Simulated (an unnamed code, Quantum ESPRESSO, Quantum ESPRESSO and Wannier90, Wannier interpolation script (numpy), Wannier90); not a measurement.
# FeNi: anomalous Hall and Nernst conductivities from Wannier functions

Wanted: a Wannier model of FeNi with spin–orbit coupling, checked against the run, and its Hall response.

Program: Quantum ESPRESSO and Wannier90. Level of theory: PBE, plane waves, spinors with spin–orbit coupling; Wannier interpolation. Results are calculated unless marked as measured.

This is a report of a sequence of runs, with most program output left out.

**1. Starting point**

The structure is trigonal, space group R-3m (No. 166). Conventional cell: a = 2.516 Å, b = 2.516 Å, c = 12.395 Å, α = 90.00°, β = 90.00°, γ = 120.00°. Nearest to Fe lie 6 Fe at 2.52 Å and 6 Ni at 2.53 Å. Ni has 6 Ni at 2.52 Å and 6 Fe at 2.53 Å nearest. Farther neighbours are not listed.

The cell is taken from the Materials Project. The cell comes from a database of computed structures and need not be a phase that has been made.

**2. The state with spin–orbit coupling**

Anomalous and spin Hall currents need spin–orbit coupling here, so the states are spinors from the start. The run fixes the density and the energy scale for the windows of the Wannier step. With the coupling on, the direction of the moments lowers the symmetry and decides which components may be finite.

Starting order: parallel moments, majority spin along (0.00, 0.00, 1.00).

scf.in reads:

```
&control
  calculation = 'scf', prefix = 'w', outdir = './tmp', pseudo_dir = './pseudo'
/
&system
  ibrav = 0, nat = 2, ntyp = 2
  ecutwfc = 83
  occupations = 'smearing', smearing = 'fd', degauss = 0.003675
  nbnd = 55
  noncolin = .true., lspinorb = .true.
  starting_magnetization(1) = 0.262, angle1(1) = 0.0000, angle2(1) = 0.0000
  starting_magnetization(2) = 0.083, angle1(2) = 0.0000, angle2(2) = 0.0000
/
&electrons
  conv_thr = 1e-09, mixing_beta = 0.4, mixing_mode = 'plain', electron_maxstep = 100
/
CELL_PARAMETERS angstrom
 1.25793224 0.72626752 4.13164806
 -1.25793224 0.72626752 4.13164806
 0.00000000 -1.45253503 4.13164806
ATOMIC_SPECIES
 Fe 1.0 Fe.upf
 Ni 1.0 Ni.upf
ATOMIC_POSITIONS crystal
 Fe 0.00000000 0.00000000 0.00000000
 Ni 0.50000000 0.50000000 0.50000000
K_POINTS automatic
 10 10 10 0 0 0
```

Launch:

```
$ OMP_NUM_THREADS=1 mpirun -n 2 pw.x -nk 2 -in scf.in > scf.out
```

It took 9.2 min on 2 MPI ranks of Arm Neoverse V2, shared host; 18 min of CPU time.

Numbers from this step:

| Item | Value |
| --- | --- |
| Fermi energy | 18.37 eV |
| magnetization | 0, 0, 3.35 μB |
| absolute magnetization | 3.62 μB |

Spin moment in the sphere by atom:

| atom | x (μB) | y (μB) | z (μB) | size |
| --- | --- | --- | --- | --- |
| Fe1 | 0.00 | 0.00 | 2.69 | 2.69 |
| Ni2 | 0.00 | 0.00 | 0.75 | 0.75 |

The run ends ferromagnetic, in the typed pattern.

**3. Reference path**

A path that lies mostly off the mesh serves as the test of the interpolation.

bands.in reads:

```
&control
  calculation = 'bands', prefix = 'w', outdir = './tmp', pseudo_dir = './pseudo', verbosity = 'low'
/
&system
  ibrav = 0, nat = 2, ntyp = 2
  ecutwfc = 83
  occupations = 'smearing', smearing = 'fd', degauss = 0.003675
  nbnd = 55
  noncolin = .true., lspinorb = .true.
  starting_magnetization(1) = 0.262, angle1(1) = 0.0000, angle2(1) = 0.0000
  starting_magnetization(2) = 0.083, angle1(2) = 0.0000, angle2(2) = 0.0000
/
&electrons
  conv_thr = 1e-09, mixing_beta = 0.4, mixing_mode = 'plain', electron_maxstep = 100, diago_full_acc = .true.
/
CELL_PARAMETERS angstrom
 1.25793224 0.72626752 4.13164806
 -1.25793224 0.72626752 4.13164806
 0.00000000 -1.45253503 4.13164806
ATOMIC_SPECIES
 Fe 1.0 Fe.upf
 Ni 1.0 Ni.upf
ATOMIC_POSITIONS crystal
 Fe 0.00000000 0.00000000 0.00000000
 Ni 0.50000000 0.50000000 0.50000000
K_POINTS crystal_b
6
 0.00000000 0.00000000 0.00000000 10
 0.50000000 0.50000000 0.50000000 10
 0.81273390 0.18726610 0.50000000 10
 0.50000000 -0.18726610 0.18726610 10
 0.50000000 -0.00000000 0.00000000 10
 0.00000000 0.00000000 0.00000000 10
```

Launch:

```
$ OMP_NUM_THREADS=1 mpirun -n 2 pw.x -nk 2 -in bands.in > bands.out
```

It took 59 s on 2 MPI ranks.

The run ended with an error.

**4. States on the Wannier mesh**

This interface needs every point of a uniform mesh, without symmetry, and many empty states for the outer window.

nscf.in reads:

```
&control
  calculation = 'nscf', prefix = 'w', outdir = './tmp', pseudo_dir = './pseudo', verbosity = 'low'
/
&system
  ibrav = 0, nat = 2, ntyp = 2
  ecutwfc = 83
  occupations = 'smearing', smearing = 'fd', degauss = 0.003675
  nbnd = 90
  noncolin = .true., lspinorb = .true.
  starting_magnetization(1) = 0.262, angle1(1) = 0.0000, angle2(1) = 0.0000
  starting_magnetization(2) = 0.083, angle1(2) = 0.0000, angle2(2) = 0.0000
  nosym = .true., noinv = .true.
/
&electrons
  conv_thr = 1e-09, mixing_beta = 0.4, mixing_mode = 'plain', electron_maxstep = 100, diago_full_acc = .true.
/
CELL_PARAMETERS angstrom
 1.25793224 0.72626752 4.13164806
 -1.25793224 0.72626752 4.13164806
 0.00000000 -1.45253503 4.13164806
ATOMIC_SPECIES
 Fe 1.0 Fe.upf
 Ni 1.0 Ni.upf
ATOMIC_POSITIONS crystal
 Fe 0.00000000 0.00000000 0.00000000
 Ni 0.50000000 0.50000000 0.50000000
K_POINTS crystal
216
 0.0000000000 0.0000000000 0.0000000000 0.00462963
 0.0000000000 0.0000000000 0.1666666667 0.00462963
 0.0000000000 0.0000000000 0.3333333333 0.00462963
 ... (the rest of the uniform mesh)
```

Launch:

```
$ OMP_NUM_THREADS=1 mpirun -n 2 pw.x -nk 2 -in nscf.in > nscf.out
```

The job ended after 15 min (2 MPI ranks).

**5. Overlaps, projections and spin matrices**

Overlaps between neighbouring points give spreads and the position operator; the spin matrices serve the spin current.

pw2wan.in reads:

```
&inputpp
  outdir = './tmp', prefix = 'w', seedname = 'w'
  write_mmn = .true., write_amn = .true., write_spn = .true., spn_formatted = .true.
/
```

Launch:

```
$ OMP_NUM_THREADS=1 mpirun -n 2 pw2wannier90.x -in pw2wan.in > pw2wannier90.out
```

Run time: 2.7 min. Hardware: 2 MPI ranks; 5.3 min of CPU time.

**6. Wannier90**

Wannier90 first disentangles the subspace, then fixes the gauge.

w.win reads:

```
num_wann = 36
num_bands = 74
exclude_bands = 1-16
dis_win_max = 67.17
dis_froz_max = 21.37
dis_num_iter = 200
dis_conv_tol = 1e-7
dis_mix_ratio = 0.8
num_iter = 200
conv_tol = 1e-6
conv_window = 4
num_print_cycles = 50
guiding_centres = true
spinors = true
spn_formatted = true
write_u_matrices = true
begin projections
f=0.000000,0.000000,0.000000:s;p;d
f=0.500000,0.500000,0.500000:s;p;d
end projections
begin unit_cell_cart
ang
 1.25793224 0.72626752 4.13164806
 -1.25793224 0.72626752 4.13164806
 0.00000000 -1.45253503 4.13164806
end unit_cell_cart
begin atoms_frac
Fe 0.00000000 0.00000000 0.00000000
Ni 0.50000000 0.50000000 0.50000000
end atoms_frac
mp_grid = 6 6 6
begin kpoints
 0.0000000000 0.0000000000 0.0000000000
 0.0000000000 0.0000000000 0.1666666667
 0.0000000000 0.0000000000 0.3333333333
 ... (the rest of the uniform mesh)
end kpoints
```

Launch:

```
$ OMP_NUM_THREADS=1 mpirun -n 2 wannier90.x w > wannier90.out
```

Numbers from this step:

| Quantity | Value |
| --- | --- |
| gauge-invariant spread | 19.81 Å² |
| diagonal spread | 0.02060 Å² |
| off-diagonal spread | 6.343 Å² |
| total spread | 26.18 Å² |

**7. Hall conductivity by postw90**

postw90 sums the same curvature point by point at zero temperature, here on a coarse mesh as a check of size and sign.

w.win reads:

```
(the same file with)
berry = true
berry_task = ahc
berry_kmesh = 15 15 15
berry_curv_adpt_kmesh = 3
berry_curv_adpt_kmesh_thresh = 50
fermi_energy_min = 17.3689
fermi_energy_max = 19.3689
fermi_energy_step = 0.1
```

Launch:

```
$ OMP_NUM_THREADS=1 mpirun -n 2 postw90.x w > ahc.out
```

T = 0 K, mesh [15, 15, 15]. Anomalous Hall conductivity against shift of the Fermi energy, zero at the Fermi energy typed for the model:

| shift of the Fermi energy (eV) | yz (S/cm) | zx (S/cm) | xy (S/cm) |
| --- | --- | --- | --- |
| -1.000 | -6.3 | -45.4 | -1182 |
| -0.900 | 115 | -97.9 | -622 |
| -0.800 | 18.4 | -39.3 | -724 |
| -0.700 | -10.7 | 14.2 | -463 |
| -0.600 | -6.9 | -27.8 | -514 |
| -0.500 | 5 | 18.7 | -388 |
| -0.400 | -33.1 | 31.5 | -477 |
| -0.300 | -0.5 | 22 | -292 |
| -0.200 | -1.9 | 9.5 | -232 |
| -0.100 | 3.3 | 26 | 24.5 |
| 0.000 | -2.4 | 10.6 | -409 |
| 0.100 | -2.5 | -0.3 | -222 |
| 0.200 | 2.7 | -14.8 | -222 |
| 0.300 | 10.3 | -1.5 | -439 |
| 0.400 | 1 | -4.2 | -81.9 |
| 0.500 | -11 | 9.8 | -349 |
| 0.600 | -5.7 | 3.5 | -83.3 |
| 0.700 | 0 | 1.5 | -1.1 |
| 0.800 | 36.8 | -31.9 | 180 |
| 0.900 | -10.1 | 4.8 | 23.7 |
| 1.000 | 5.7 | -4 | -183 |

The scan is centred on the Fermi energy typed for the model. At zero temperature and on this coarse mesh it is a rough check.

**8. Berry-phase sums**

The Berry curvature peaks sharply where spin–orbit coupling splits states near the Fermi energy, so the sum is repeated on finer meshes, and a temperature smooths the occupation step.

A script takes Wannier90's subspace and gauge as they are, with no iterations of its own, and reads the exact spin matrices. Pairs of states closer than 0.02 eV are damped in the spin and orbital sums (the key broadening serves the optics alone). Meshes are rounded to multiples of the Wannier mesh, and the results are averaged over the point group, which imposes its zeros and equalities. Vectors are given as (σ_yz, σ_zx, σ_xy). The axis is that of the majority spin, which the programs print as a positive magnetization (up less down electrons); the magnetic moment of electrons points against their spin, so papers that count along it give the other sign.

berry.in reads:

```
seed = w
model = wannier90
reduce_mesh = true
fermi_energy = 18.36886
temperature = 300
threads = 2
electrons = 18
moments = -0.000 0.000 2.687  -0.000 0.000 0.749
meshes = 18 18 18  30 30 30  48 48 48
outer_window = 9.29 67.17
frozen_window = 9.29 21.37
broadening = 0.2
plane = -0.5 -0.0 -0.5  1 0 0  0 0 1
plane_points = 61
node_window = 0.2
node_mesh = 14
```

Launch:

```
$ python berry.py berry.in
```

Elapsed: 86 s, on 2 threads; peak memory 0.75 GiB.

The model could not be held against a path, so its sums are not taken as properties.

This step gave:

- least singular value of the projections: 0.2375

**9. Spin Hall conductivity by postw90**

postw90 gives one component by its own formula, as a check of size and sign.

w.win reads:

```
(the same file with)
berry = true
berry_task = shc
shc_method = qiao
berry_kmesh = 15 15 15
shc_alpha = 2
shc_beta = 3
shc_gamma = 1
kubo_adpt_smr = false
kubo_smr_fixed_en_width = 0.02
fermi_energy_min = 17.3689
fermi_energy_max = 19.3689
fermi_energy_step = 0.1
```

Launch:

```
$ OMP_NUM_THREADS=1 mpirun -n 2 postw90.x w > shc.out
```

The component asked for, x:yz, has its spin off the axis of the moments.

T = 0 K, mesh [15, 15, 15]. Table of spin Hall conductivity, x:yz by shift of the Fermi energy, zero at the Fermi energy typed for the model:

| shift of the Fermi energy (eV) | spin Hall conductivity, x:yz ((hbar/e) S/cm) |
| --- | --- |
| -1.000 | -11.8 |
| -0.900 | -687 |
| -0.800 | 519 |
| -0.700 | 876 |
| -0.600 | 1082 |
| -0.500 | 1427 |
| -0.400 | 238 |
| -0.300 | 1028 |
| -0.200 | 253 |
| -0.100 | 437 |
| 0.000 | 2009 |
| 0.100 | 745 |
| 0.200 | 3602 |
| 0.300 | 234 |
| 0.400 | 733 |
| 0.500 | 5.6 |
| 0.600 | 352 |
| 0.700 | 519 |
| 0.800 | -4907 |
| 0.900 | 927 |
| 1.000 | 175 |

The scan is centred on the Fermi energy typed for the model. At zero temperature and on this coarse mesh it is a rough check.

**10. Summary of results**

| Property | Result |
| --- | --- |
| Hall conductivities | none obtained |

What this shows: No Hall value is taken from this chain: the model could not be checked on a path, as told above.

[Logs and program files are shortened in this print: banners, set-up blocks, solver, clock and traceback lines can be left out without a mark of their own.]

[Logs are printed without paths, hosts, clocks, repeated set-up lines and the standing remarks that a program may print on its own settings, such as how far it seeks lower states.]

[Hosts, paths, dates, database ids (printed as entryN), source tags and the programs' standing remarks are cut or masked in the printed files.]

[Where a cell is said to come from a database of computed structures, the database is the Materials Project.]

[Lattice constants of own cells that a recipe calls measured were typed without a cited source.]

[This study's Quantum ESPRESSO runs used version 7.5.]
